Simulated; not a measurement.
# MgO2 (R-3m): heat capacity C_V against temperature, fitted and tested on a withheld row

System: MgO2 (R-3m), 1 Mg and 2 O in the cell. Cell as run: a = 3.894, b = 3.894, c = 3.894 Å, angles 47.6, 47.6, 47.6°, 3 atoms. From the study “MgO2 (R-3m): phonons and vibrational spectra”.

Method: DFT PBEsol+D3(BJ), scalar-relativistic, plane waves, PAW. Settings shared by all rows: cutoff 420 eV, 9×9×9 k-mesh, 3×3×3 q-mesh, fixed occupations. The program's warnings: phonon interpolation lacks quadrupole term. Without the field, the optical modes at Γ span 306 to 967 cm⁻¹. These are harmonic frequencies at zero temperature: anharmonic shifts, linewidths and thermal expansion are left out.

Harmonic thermodynamic functions per atom, from the density of states. Interpolated from a 3×3×3 q mesh.

Results; the value marked ? is withheld:

```csv
temperature (K),heat capacity C_V (J/mol-atom/K)
0,0.00
50,1.05
100,5.25
200,13.74
300,18.18
400,20.53
500,21.87
600,22.70
700,23.24
800,23.62
900,?
1000,24.07
```

What heat capacity C_V should the row at temperature = 900 K hold? Fit a suitable law to the other rows.

**Law.** At high temperature the harmonic heat capacity approaches 3R as C_V = 3R (1 − Θ²/20T²), a straight line in 1/T², with Θ the second-moment Debye temperature. Only rows above 0.85 × 3R are used. In symbols, C_V = c0 + c1 (10⁴/T²), with heat capacity C_V in J/mol-atom/K.

**Fit.** Least squares on 5 rows: the means are 0.0227622 for 10⁴/T² and 23.1 for the value; the sums about the means are Sxx = 5.4166e-4 and Sxy = -0.0396291. So c1 = Sxy/Sxx = -73.1629 and c0 = 23.1 − c1 × 0.0227622 = 24.7653.

```csv
temperature (K),10⁴/T²,computed,fit,computed − fit
500,0.04,21.87,21.839,0.031
600,0.027778,22.70,22.733,-0.033
700,0.020408,23.24,23.272,-0.032
800,0.015625,23.62,23.622,-0.002
1000,0.01,24.07,24.034,0.036
```

The intercept, 24.77, stands against 3R = 24.94 J/(mol K). From the slope, Θ = √(−20 × 10⁴ c1 / c0) = 769 K. The 1/T⁴ term that the line leaves out flattens the slope, so this Θ is somewhat low.

**Prediction.** At temperature = 900 K, 10⁴/T² = 0.012346, so the law predicts 23.862 J/mol-atom/K. The computed value is 23.88 J/mol-atom/K, 0.018 above the prediction (0.1 % of it). The row lies between fitted rows, so this is an interpolation. The miss is smaller than the rms residual of the fit, 0.030.

Run time: 2.7 min on 4 threads of Arm Neoverse V1, shared host (DFPT phonons, PBEsol+D3(BJ), MgO2, 3 atoms, k-mesh 9×9×9, cutoff 420 eV, q-mesh 3×3×3).

[Logs are printed without paths, hosts, clocks, repeated set-up lines and the standing remarks that a program may print on its own settings, such as how far it seeks lower states.]

[Hosts, paths, dates, database ids (printed as entryN), source tags and the programs' standing remarks are cut or masked in the printed files.]
